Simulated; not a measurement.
Records of electronic-structure calculations.

### Magnetic state of Eu2H6Ru from several starts

Symmetry: Fm-3m, No. 225, cubic system. Conventional cell: a = 7.479 Å, b = 7.479 Å, c = 7.479 Å, α = 90.00°, β = 90.00°, γ = 90.00°. Nearest to Eu lie 12 H at 2.65 Å. H has 1 Ru at 1.72 Å and 4 H at 2.44 Å and 4 Eu at 2.65 Å nearest. Ru has 6 H at 1.72 Å nearest. Farther neighbours are not listed.

```xyz
9
Lattice="0.0000 3.7397 3.7397 3.7397 0.0000 3.7397 3.7397 3.7397 0.0000" Properties=species:S:1:pos:R:3 pbc="T T T"
Eu    5.6095    5.6095    5.6095
Eu    1.8698    1.8698    1.8698
H     3.7397    3.7397    5.7572
H     3.7397    1.7222    3.7397
H     1.7222    3.7397    3.7397
H     3.7397    3.7397    1.7222
H     3.7397    5.7572    3.7397
H     5.7572    3.7397    3.7397
Ru    0.0000    0.0000    0.0000
```

| Quantity | Value |
| --- | --- |
| method | PBEsol with U = 4.8 eV on Eu f; plane-wave spin-polarised DFT, collinear, default PAW files, self-consistent single point (and 2 further levels or steps) |
| program | unnamed code |
| settings of one run | cutoff 420 eV, 10×10×10 k-mesh, Fermi-Dirac occupations, smearing width 0.05 eV, search for lower states off, start orbitals atoms |
| cost | 3 runs, 63 s in all on 4 threads of Arm Neoverse V2, shared host (the runs of this entry) |
| notes | In doubt: couplings from runs with rigid moments are approximate, which bears on exchange couplings and what follows from them. The run is spin-polarised, with a total moment of 14.00 μB a cell. Functional: PBEsol with U = 4.8 eV on Eu f. The cell is a computed entry of a database, at its computed volume; whether it is the phase that this substance takes at low temperature was not checked, so the results belong to this structure alone. The program’s own search for lower states was off in the run that this rests on. The 4f shell is half filled, so it carries no orbital moment to first order. |
| lowest state found | ferromagnetic (initial ferro ++) |
| largest site moment in that state | 6.77 μB |
| net moment a cell in that state | 14 μB |
| next state | antiferromagnetic, 12.0 meV a magnetic atom higher |

Of the runs that finished, the ferromagnetic state from the start «ferro ++» lies lowest, with moments up to 6.77 μB, 12 meV a magnetic atom below the next, an antiferromagnetic state. The moments on Eu change by no more than 1 % between the orders, so they keep their size.

[Logs and program files are shortened in this print: banners, set-up blocks, solver, clock and traceback lines can be left out without a mark of their own.]

[Logs are printed without paths, hosts, clocks, repeated set-up lines and the standing remarks that a program may print on its own settings, such as how far it seeks lower states.]

[Hosts, paths, dates, database ids (printed as entryN), source tags and the programs' standing remarks are cut or masked in the printed files.]

[Where a cell is said to come from a database of computed structures, the database is the Materials Project.]
